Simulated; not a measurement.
**Muon sites in RbMgF3**

Wanted: stable muon positions in RbMgF3, their energies and their couplings to electrons and nuclei. The muon is a hydrogen atom in the runs.

Method: DFT, PBE, plane-wave PAW, PAW set soft_2, spin-polarised where the cell is neutral, scalar-relativistic.

## (1) The starting structure

The cell holds 21 atoms: 4 Rb, 4 Mg, 12 F and 1 H. Its edges and angles: a = 7.027 Å, b = 7.027 Å, c = 7.027 Å, α = 70.5°, β = 109.5°, γ = 70.5°. It derives from RbMgF3. Nearest the centre at fractional (-0.002, 0.237, 0.753): H21 at 0.00 Å, Rb4 at 1.95 Å, F13 at 1.98 Å, F17 at 2.00 Å, F19 at 2.06 Å, F14 at 2.08 Å, Rb1 at 2.11 Å, Mg5 at 2.81 Å. The cell carries charge +1.

## (2) Start at (-0.002, 0.237, 0.753), cell charge +1

The muon is put into a void, 1.95 Å from the nearest atom. The cell has one electron fewer, as for a bare positive muon.

input.yaml reads:

```yaml
crystal:
  lattice:
    - [-4.056934, 4.056934, -4.056934]
    - [-4.056934, -4.056934, -4.056934]
    - [-4.056934, -4.056934, 4.056934]
  atoms:
    - { symbol: Rb, position: [0.0, 0.5, 0.5] }
    - { symbol: Rb, position: [0.5, 0.5, 0.0] }
    - { symbol: Rb, position: [0.5, 0.0, 0.5] }
    - { symbol: Rb, position: [0.0, 0.0, 0.0] }
    - { symbol: Mg, position: [0.0, 0.0, 0.5] }
    - { symbol: Mg, position: [0.5, 0.0, 0.0] }
    - { symbol: Mg, position: [0.5, 0.5, 0.5] }
    - { symbol: Mg, position: [0.0, 0.5, 0.0] }
    - { symbol: F, position: [0.0, 0.25, 0.25] }
    - { symbol: F, position: [0.5, 0.25, 0.75] }
    - { symbol: F, position: [0.5, 0.75, 0.25] }
    - { symbol: F, position: [0.0, 0.75, 0.75] }
    - { symbol: F, position: [0.75, 0.25, 0.5] }
    - { symbol: F, position: [0.25, 0.25, 0.0] }
    - { symbol: F, position: [0.25, 0.75, 0.5] }
    - { symbol: F, position: [0.75, 0.75, 0.0] }
    - { symbol: F, position: [0.25, 0.0, 0.75] }
    - { symbol: F, position: [0.75, 0.0, 0.25] }
    - { symbol: F, position: [0.75, 0.5, 0.75] }
    - { symbol: F, position: [0.25, 0.5, 0.25] }
    - { symbol: H, position: [-0.00246, 0.23687, 0.75327] }
total_charge: 1
kpoints:
  mp_grid: { grid: [2, 2, 2] }
scf:
  lower_state_search: "off"
  occupations: { method: fermi_dirac, width: 0.02 }
hamiltonian:
  xc: pbe
output:
  efg:
    contact_densities: true
    quadrupole_moments_barn: { Rb: 0.1335, Mg: 0.1994 }
  forces: true
# [... lines on directions and stored grids left out ...]
relax:
  f_tol: 0.03
  max_steps: 35
```

Launch:

```
$ dft run input.yaml --threads 2 --pin off --max-ram 5120MiB --backend cpu --events-out ev --progress --plain --runs-dir out
```

Numbers of over 12 decimals in the logs are rounded to 6 here.

Log:

```text
Rb: output.efg is read without spin–orbit coupling, which moves field gradients at and beside such atoms by some per cent and up to a factor of two; PAW files take it under magnetization.noncollinear and magnetization.spin_orbit
Engine: dft, aarch64-unknown-linux-gnu
Pseudopotentials: kind: paw
Pseudopotential: Rb, paw, valence charge 9, recommended cutoff 420 eV (normal), Rb.paw
Pseudopotential: Mg, paw, valence charge 10, recommended cutoff 420 eV (normal), Mg.paw
Pseudopotential: F, paw, valence charge 7, recommended cutoff 420 eV (normal), F.paw
Pseudopotential: H, paw, valence charge 1, recommended cutoff 420 eV (normal), H.paw
Functional definition: PBE
  parameter kappa = 0.804
  parameter beta = 0.066725
  exchange = pbe_x(kappa = kappa, mu = beta*pi^2/3)
  correlation = pbe_c(beta = beta)
Crystal: 21 atoms, lattice volume = 267.088 Å³
Basis set: ecut = 420 eV, 5233 PW (Γ), exchange–correlation on 96×96×96 points (8 copies of the dense FFT grid, shifted against one another)
Bands: 101, of which v1, the nominal top of the filled ones, is band 80 counted from 1 (79 counted from 0)
Symmetry: 1 space group operations
Space group: P1 (ITA 1), of the structure as read, at distance tolerance 6.4e-5 Å
k-points: 8
Non-local potential: Rb, projectors of the file, l = 0: 3, l = 1: 2, l = 2: 2
Non-local potential: Mg, projectors of the file, l = 0: 3, l = 1: 2, l = 2: 1
Non-local potential: F, projectors of the file, l = 0: 2, l = 1: 2, l = 2: 1
Non-local potential: H, projectors of the file, l = 0: 2, l = 1: 1
PAW form: soft (Blöchl's): semilocal exchange-correlation on the pseudo side does not see the compensation charge
PAW one-centre angular grid: Rb, 110 points (default); XC on 64 Gauss nodes
PAW one-centre angular grid: Mg, 110 points (default); XC on 64 Gauss nodes
PAW one-centre angular grid: F, 110 points (default); XC on 64 Gauss nodes
PAW one-centre angular grid: H, 110 points (default); XC on 64 Gauss nodes
Initial density: superposition of atomic densities (neutral atoms scaled as one to the charged cell's electrons: chi_scale 0, normalization atom), corrected by the library's trained network
Initial wavefunctions: pseudopotential atomic-orbital guess
Functional: x = pbe(κ = 0.804, μ = 0.219515), c = pbe(β = 0.066725)
SCF iter   1: F=—  HF=-30515.988952 eV  |F-HF|=—  |Δ(HF+E_count)|=         —  Δρ=3.65e-2  dr2=4.96e0  ethr=1.77e-3  ⟨swp⟩=6.2  Hψ=3450  notcnv=0  defer=65
preconditioner: auto → Resta (q_TF=auto, 2.505 Å⁻¹)  ε∞=2.9  [insulator: Δε(μ)=4.915 eV  Ē_g=18.451 eV  σ=0.020 eV  W_gap=1.00  n_scr=78 (ndim 8)  ℏωp=25.7 eV  f_vac=0.017  D(μ)=0.00/eV (n_scr^D=0)  ε∞_Penn≈2.9]
[...]
--- Forces (eV/Å), atoms counted from 1 ---
  atom   1  Rb    -0.00045533    -0.00030367    -0.00114335
  atom   2  Rb     0.00017291     0.00016756     0.00011125
  atom   3  Rb     0.00018637     0.00015762    -0.00010541
  atom   4  Rb    -0.00049678    -0.00034033     0.00123589
  atom   5  Mg     0.00122601     0.00125220    -0.00002895
  atom   6  Mg    -0.00074636    -0.00047405    -0.00000409
  atom   7  Mg    -0.00017098    -0.00051977    -0.00000154
  atom   8  Mg    -0.00008804     0.00012069     0.00001812
[...]
atom  18  F     -0.00018543    -0.00026498     0.00000552
  atom  19  F     -0.00033448     0.00019335     0.00000654
  atom  20  F      0.00028433     0.00028580     0.00000297
  atom  21  H     -0.00059440    -0.00070589    -0.00011855
  max |Σ_I F_I| component: 2.79e-5 eV/Å
--- PAW observables at the nuclei: V_zz in 10²¹ V/m², potentials from the cell's mean, atoms counted from 1 ---
[...]
atom  20  F  V_zz =    +5.989626   η = 0.2089   by run symmetry: allowed
            electrostatic potential = -738.511189 V   contact ρ = 3126.141833 e/Å³
  atom  21  H  V_zz =    -0.382522   η = 0.8442   by run symmetry: allowed
            electrostatic potential = -35.784608 V   contact ρ = 2.139996 e/Å³
--- Band table (eV; the first three rows and the last of 8) ---
  k-point 0: bands = [... 76 lower, 3.3158, 3.3669, 3.4342, 3.4510, 10.5092, 12.9517, 13.3509, 13.7749, ... 17 higher]
  k-point 1: bands = [... 76 lower, 3.2685, 3.2747, 3.3472, 3.3936, 12.1057, 12.5385, 13.7628, 13.7898, ... 17 higher]
  k-point 2: bands = [... 76 lower, 3.2685, 3.2747, 3.3472, 3.3936, 12.1057, 12.5385, 13.7628, 13.7897, ... 17 higher]
  k-point 7: bands = [... 76 lower, 3.0460, 3.3890, 3.4741, 3.4844, 12.5666, 13.0935, 13.5356, 13.5927, ... 17 higher]
--- Relaxed structure (12 steps of the walk, 11 accepted, 0 SCFs on fresh bases) ---
  F+E_penalty+E_count = -30517.58647389 eV   max|allowed force component| = 1.252e-3 eV/Å
  atoms:
    - { symbol: Rb, position: [-0.000123615, 0.527701, 0.488557] }
    - { symbol: Rb, position: [0.499879, 0.503510, 0.00428406] }
    - { symbol: Rb, position: [0.499880, 0.00350679, 0.504288] }
    - { symbol: Rb, position: [-0.000123886, -0.012216, 0.028473] }
    - { symbol: Mg, position: [-0.00012402, -0.016608, 0.484166] }
    - { symbol: Mg, position: [0.497372, 0.00854217, 0.0068125] }
    - { symbol: Mg, position: [0.502389, 0.506038, 0.509325] }
    - { symbol: Mg, position: [-0.000121062, 0.501798, 0.00257473] }
    - { symbol: F, position: [-0.000115202, 0.248467, 0.259657] }
    - { symbol: F, position: [0.499884, 0.250007, 0.750781] }
    - { symbol: F, position: [0.499885, 0.749998, 0.250791] }
    - { symbol: F, position: [-0.000115933, 0.758874, 0.749249] }
    - { symbol: F, position: [0.801595, 0.239336, 0.541829] }
    - { symbol: F, position: [0.245321, 0.253604, -0.00017637] }
    - { symbol: F, position: [0.261282, 0.749503, 0.511683] }
    - { symbol: F, position: [0.738145, 0.757866, -0.00309082] }
    - { symbol: F, position: [0.198210, 0.041023, 0.740131] }
    - { symbol: F, position: [0.738466, 0.010913, 0.250277] }
    - { symbol: F, position: [0.754428, 0.499056, 0.754382] }
    - { symbol: F, position: [0.261619, 0.496131, 0.258647] }
    - { symbol: H, position: [-9.230859138242842e-5, 0.159820, 0.660630] }
[key lines of the parts left out:]
SCF converged after 5 iterations
Free energy (F): -30517.586474 eV
Fermi energy:    7.003388 eV
```

Wall time 74 s (2 threads of Arm Neoverse V2, shared host); peak memory 0.72 GiB.

The steps of the relaxation:

| step | energy less that of the first step (eV) | largest force component (eV/Å) |
| --- | --- | --- |
| 1 | 0.0000 | 1.7183 |
| 2 | -0.9119 | 1.2471 |
| 3 | -1.6568 | 1.5451 |
| 4 | -2.3168 | 2.2413 |
| 5 | -2.8052 | 1.3622 |
| 6 | -3.2374 | 0.8324 |
| 7 | -3.4003 | 0.5612 |
| 8 | -3.3966 | 0.7861 |
| 9 | -3.4502 | 0.1372 |
| 10 | -3.4560 | 0.0356 |
| 11 | -3.4562 | 0.0307 |
| 12 | -3.4563 | 0.0013 |

Relaxation step 8 was tried and not accepted.

The atoms that moved most (Å):

| atom | dx | dy | dz | length |
| --- | --- | --- | --- | --- |
| H21 | 0.679 | 0.698 | -0.073 | 0.976 |
| F17 | 0.084 | -0.336 | 0.004 | 0.347 |
| F13 | -0.336 | 0.083 | 0.004 | 0.346 |
| Rb4 | -0.065 | -0.066 | 0.166 | 0.190 |
| Mg5 | 0.132 | 0.131 | 0.004 | 0.186 |
| Rb1 | -0.065 | -0.066 | -0.158 | 0.184 |
| F18 | 0.001 | -0.092 | 0.004 | 0.092 |
| F15 | -0.091 | 0.000 | 0.004 | 0.091 |

The relaxed structure:

```
Rb Mg F H
1.0
    -4.05693    4.05693   -4.05693
    -4.05693   -4.05693   -4.05693
    -4.05693   -4.05693    4.05693
Rb Mg F H
4 4 12 1
Cartesian
  -4.1224 -4.1234 -0.1583
  -4.0881 -0.0321 -4.0533
  -4.0881 -0.0321 0.0037
  -0.0655 -0.0665 0.1656
  -1.8963 -1.8974 2.0321
  -2.0801 1.9555 -2.0248
  -6.1574 -2.0811 -2.0248
  -2.0457 -2.0467 -2.0248
  -2.0610 -2.0619 0.0459
  -6.0881 -2.0321 0.0036
  -6.0881 -2.0321 -4.0533
  -6.1179 -6.1188 -0.0386
  -6.4212 0.0829 -2.0248
  -2.0234 -0.0329 -2.0248
  -6.1766 -4.0565 -2.0248
  -6.0567 -0.0675 -6.0818
  -3.9732 -2.3650 2.0321
  -4.0555 1.9363 -2.0248
  -8.1458 -2.0245 -2.0248
  -4.1235 -2.0007 -2.0248
  -3.3281 -3.3289 2.0321
```

Nearest to the muon at the end: F 1.16 Å, F 1.16 Å, Mg 2.02 Å, Rb 2.46 Å, Rb 2.46 Å, F 2.68 Å. The second moment of the nuclear dipoles gives a zero-field width Δ of 1.465 μs⁻¹; so close to fluorine the signal oscillates rather than decays.

With ¹⁹F at 1.16 Å and ¹⁹F at 1.16 Å as the nearest spin-1/2 nuclei, the zero-field signal is simulated from their dipoles alone.

Zero field, powder, muon with the nuclei of the cluster table alone, static positions. The muon polarisation, P(t) by time:

time (μs), muon polarisation, P(t) and a bar:
```
      0.0       1.00 ##############################
      0.5       0.58 ################
      1.0       0.13 ##
      1.5       0.43 ############
      2.0       0.67 ####################
      2.5       0.37 ##########
      3.0       0.22 #####
      3.5       0.41 ###########
      4.0       0.30 ########
      4.5       0.12 ##
      5.0       0.43 ############
      5.5       0.64 ##################
      6.0       0.22 #####
      6.5       0.06 
      7.0       0.62 ##################
      7.5       0.85 #########################
      8.0       0.34 #########
      8.5       0.15 ###
      9.0       0.56 ################
      9.5       0.64 ###################
     10.0       0.35 #########
     10.5       0.39 ###########
     11.0       0.51 ##############
     11.5       0.28 #######
     12.0       0.26 ######
     12.5       0.71 #####################
     13.0       0.71 #####################
     13.5       0.15 ###
     14.0       0.13 ##
     14.5       0.67 ####################
     15.0       0.64 ###################
```

The relaxation ends 165 meV an atom lower, with a largest force component of 0.0013 eV/Å.

## (3) Start at (-0.002, 0.237, 0.753), neutral cell

The muon is put into a void, 1.95 Å from the nearest atom. The cell keeps the electron, as for muonium.

Changes to input.yaml since step 2:

```diff
@@ -26,4 +26,5 @@
     - { symbol: F, position: [0.25, 0.5, 0.25] }
-    - { symbol: H, position: [-0.00246, 0.23687, 0.75327] }
-total_charge: 1
+    - { symbol: H, position: [-0.00246, 0.23687, 0.75327], spin: 0.8 }
+magnetization:
+  spin_polarized: true
 kpoints:
```

Log:

```text
[...]
Crystal: 21 atoms, lattice volume = 267.088 Å³
Basis set: ecut = 420 eV, 5233 PW (Γ), exchange–correlation on 96×96×96 points (8 copies of the dense FFT grid, shifted against one another)
Bands: 102, of which v1, the nominal top of the filled ones, is band 81 counted from 1 (80 counted from 0)
Symmetry: 1 space group operations
[...]
k-points: 8
[...]
Starting moments: Σ|m| = 0.8 μB on 1 of 21 sites
[...]
SCF iter   1: F=—  HF=-30522.170397 eV  |F-HF|=—  |Δ(HF+E_count)|=         —  Δρ=7.19e-2 (↑6.92e-2 ↓7.19e-2)  dr2=4.38e1  dr2_m=7.51e-2  M=1.000 μB ∫|m|=1.008 μB  β_m=1.00  ethr=3.10e-3  ⟨swp⟩=7.8  Hψ=7293  notcnv=0  defer=2
[...]
spin=Collinear: Resta preconditioning applied to the charge; magnetization (m = ρ↑ − ρ↓) channel mixes plain (no charge-response kernel on spin).
[...]
- { symbol: Rb, position: [-6.220685116413385e-5, -0.025331, 0.025077] }
    - { symbol: Mg, position: [-0.000107194, 0.0018639, 0.502653] }
    - { symbol: Mg, position: [0.494994, 0.00183958, -0.00227076] }
    - { symbol: Mg, position: [0.504812, 0.496931, 0.502639] }
    - { symbol: Mg, position: [-0.000107447, 0.496956, -0.00225579] }
    - { symbol: F, position: [-0.000103328, 0.249411, 0.250227] }
    - { symbol: F, position: [0.499933, 0.249385, 0.750199] }
    - { symbol: F, position: [0.499897, 0.749396, 0.250189] }
    - { symbol: F, position: [-0.000103315, 0.749460, 0.750215] }
    - { symbol: F, position: [0.740708, 0.249415, 0.490992] }
    - { symbol: F, position: [0.258707, 0.249414, 0.00898967] }
    - { symbol: F, position: [0.251518, 0.749378, 0.501808] }
    - { symbol: F, position: [0.748334, 0.749378, -0.00137509] }
    - { symbol: F, position: [0.259014, -0.00969941, 0.750183] }
    - { symbol: F, position: [0.748277, 0.000991119, 0.250180] }
    - { symbol: F, position: [0.741014, 0.508300, 0.750183] }
    - { symbol: F, position: [0.251460, 0.497808, 0.250180] }
    - { symbol: H, position: [-0.00035607, 0.248990, 0.749604] }
[key lines of the parts left out:]
SCF converged after 6 iterations
Magnetization: 1.0000 μB (81.0000 up, 80.0000 down)
Free energy (F): -30508.632226 eV
Fermi energy:    7.651525 eV
```

It took 59 s on 2 threads; peak memory 0.82 GiB.

The steps of the relaxation:

| step | energy less that of the first step (eV) | largest force component (eV/Å) |
| --- | --- | --- |
| 1 | 0.0000 | 1.9134 |
| 2 | -0.3414 | 0.2809 |
| 3 | -0.3245 | 0.3546 |
| 4 | -0.3829 | 0.0556 |
| 5 | -0.3833 | 0.0017 |

Relaxation step 3 was tried and not accepted.

The atoms that moved most (Å):

| atom | dx | dy | dz | length |
| --- | --- | --- | --- | --- |
| Rb4 | 0.001 | 0.001 | 0.205 | 0.205 |
| Rb1 | 0.001 | 0.001 | -0.197 | 0.197 |
| H21 | -0.043 | -0.026 | -0.073 | 0.088 |
| F13 | 0.077 | 0.001 | 0.004 | 0.077 |
| F17 | 0.002 | 0.075 | 0.004 | 0.075 |
| F19 | 0.002 | -0.071 | 0.004 | 0.071 |
| F14 | -0.069 | 0.001 | 0.004 | 0.070 |
| Mg8 | 0.022 | 0.021 | 0.004 | 0.031 |

Final coordinates:

```xyz
21
Lattice="-4.0569 4.0569 -4.0569 -4.0569 -4.0569 -4.0569 -4.0569 -4.0569 4.0569" Properties=species:S:1:pos:R:3 pbc="T T T"
Rb   -4.0556   -4.0562   -0.1973
Rb   -4.0546    0.0014   -4.0533
Rb   -4.0546    0.0014    0.0036
Rb    0.0013    0.0008    0.2048
Mg   -2.0464   -2.0472    2.0321
Mg   -2.0064    2.0099   -2.0248
Mg   -6.1032   -2.0072   -2.0248
Mg   -2.0065   -2.0074   -2.0248
F    -2.0266   -2.0274    0.0037
F    -6.0834   -2.0271    0.0036
F    -6.0833   -2.0272   -4.0533
F    -6.0837   -6.0845    0.0035
F    -6.0088    0.0012   -2.0249
F    -2.0979    0.0012   -2.0249
F    -6.0964   -4.0556   -2.0248
F    -6.0705    0.0013   -6.0817
F    -4.0549   -1.9533    2.0320
F    -4.0547    2.0167   -2.0248
F    -8.1118   -2.0993   -2.0249
F    -4.0547   -2.0144   -2.0248
H    -4.0498   -4.0527    2.0324
```

Nearest to the muon at the end: F 2.10 Å, F 2.10 Å, F 2.10 Å, F 2.11 Å, Rb 2.23 Å, Rb 2.23 Å. The cell keeps 1.00 μB; muon coupling A_iso 4730 MHz.

## (4) Start at (0.125, 0.000, 0.375), cell charge +1

The muon is put 1.43 Å from its nearest atom, a rough guess at a bonding site. The cell has one electron fewer, as for a bare positive muon.

Changes to input.yaml since step 3:

```diff
@@ -26,5 +26,4 @@
     - { symbol: F, position: [0.25, 0.5, 0.25] }
-    - { symbol: H, position: [-0.00246, 0.23687, 0.75327], spin: 0.8 }
-magnetization:
-  spin_polarized: true
+    - { symbol: H, position: [0.125, 0.0, 0.375] }
+total_charge: 1
 kpoints:
@@ -41,3 +40,2 @@
   forces: true
-# [... lines on directions and stored grids left out ...]
 relax:
```

Log:

```text
[...]
Crystal: 21 atoms, lattice volume = 267.088 Å³
Basis set: ecut = 420 eV, 5233 PW (Γ), exchange–correlation on 96×96×96 points (8 copies of the dense FFT grid, shifted against one another)
Bands: 101, of which v1, the nominal top of the filled ones, is band 80 counted from 1 (79 counted from 0)
Symmetry: 4 space group operations
[...]
k-points: 5 of 8
[...]
SCF iter   1: F=—  HF=-30515.022640 eV  |F-HF|=—  |Δ(HF+E_count)|=         —  Δρ=2.40e-2  dr2=1.48e0  ethr=1.77e-3  ⟨swp⟩=6.4  Hψ=2166  notcnv=0  defer=44
[...]
SCF iter   7: F=-30514.457926 eV  HF=-30514.457924 eV  |F-HF|=1.95e-6  |Δ(HF+E_count)|=   8.83e-6  Δρ=3.23e-5  dr2=2.19e-6  ethr=1.41e-8  ⟨swp⟩=3.0  Hψ=1958  notcnv=0
SCF 1 converged in 7 iterations: F = -30514.457926 eV  dr2 = 2.19e-6
[...]
- { symbol: Rb, position: [0.522413, 0.0, 0.517497] }
    - { symbol: Rb, position: [-0.017497, 4.336808689942018e-19, -0.022413] }
    - { symbol: Mg, position: [-0.021948, 0.0, 0.521948] }
    - { symbol: Mg, position: [0.496453, 0.0, 0.00354727] }
    - { symbol: Mg, position: [0.500761, 0.502558, 0.496682] }
    - { symbol: Mg, position: [0.00331824, 0.497442, -0.000760528] }
    - { symbol: F, position: [0.035652, 0.198331, 0.266017] }
    - { symbol: F, position: [0.490867, 0.261655, 0.747478] }
    - { symbol: F, position: [0.493820, 0.754409, 0.251771] }
    - { symbol: F, position: [0.00545421, 0.738693, 0.755853] }
    - { symbol: F, position: [0.744147, 0.261307, 0.494546] }
    - { symbol: F, position: [0.248229, 0.245591, 0.00618017] }
    - { symbol: F, position: [0.233983, 0.801669, 0.464348] }
    - { symbol: F, position: [0.752522, 0.738345, 0.00913269] }
    - { symbol: F, position: [0.243143, 0.0, 0.746414] }
    - { symbol: F, position: [0.753586, 0.0, 0.256857] }
    - { symbol: F, position: [0.744640, 0.5, 0.755360] }
    - { symbol: F, position: [0.244640, 0.5, 0.255360] }
    - { symbol: H, position: [0.154481, 0.0, 0.345519] }
[key lines of the parts left out:]
SCF converged after 6 iterations
Free energy (F): -30517.586443 eV
Fermi energy:    7.003428 eV
```

Run time: 24 s. Hardware: 2 threads; peak memory 0.66 GiB.

The steps of the relaxation:

| step | energy less that of the first step (eV) | largest force component (eV/Å) |
| --- | --- | --- |
| 1 | 0.0000 | 5.6480 |
| 2 | -1.9230 | 2.8028 |
| 3 | -2.9602 | 0.9279 |
| 4 | -3.0114 | 0.4258 |
| 5 | -3.1215 | 0.1329 |
| 6 | -3.1276 | 0.0691 |
| 7 | -3.1285 | 0.0127 |

The run keeps the 4 symmetry operations that it works with, so distortions that break them were not tested.

The atoms that moved most (Å):

| atom | dx | dy | dz | length |
| --- | --- | --- | --- | --- |
| H21 | 0.000 | 0.239 | -0.239 | 0.338 |
| F9 | 0.000 | 0.289 | 0.130 | 0.317 |
| F15 | 0.000 | -0.130 | -0.289 | 0.317 |
| Mg5 | 0.000 | -0.178 | 0.178 | 0.252 |
| Rb3 | -0.162 | 0.020 | -0.020 | 0.164 |
| Rb4 | 0.162 | 0.020 | -0.020 | 0.164 |
| F10 | 0.000 | -0.074 | -0.020 | 0.077 |
| F16 | 0.000 | 0.020 | 0.074 | 0.077 |

Nearest to the muon at the end: F 1.16 Å, F 1.16 Å, Mg 2.02 Å, Rb 2.46 Å, Rb 2.46 Å, F 2.67 Å. The second moment of the nuclear dipoles gives a zero-field width Δ of 1.464 μs⁻¹; so close to fluorine the signal oscillates rather than decays.

(Continued in part 2 of 2.)

[Logs are printed without paths, hosts, clocks, repeated set-up lines and the standing remarks that a program may print on its own settings, such as how far it seeks lower states.]

[Hosts, paths, dates, database ids (printed as entryN), source tags and the programs' standing remarks are cut or masked in the printed files.]
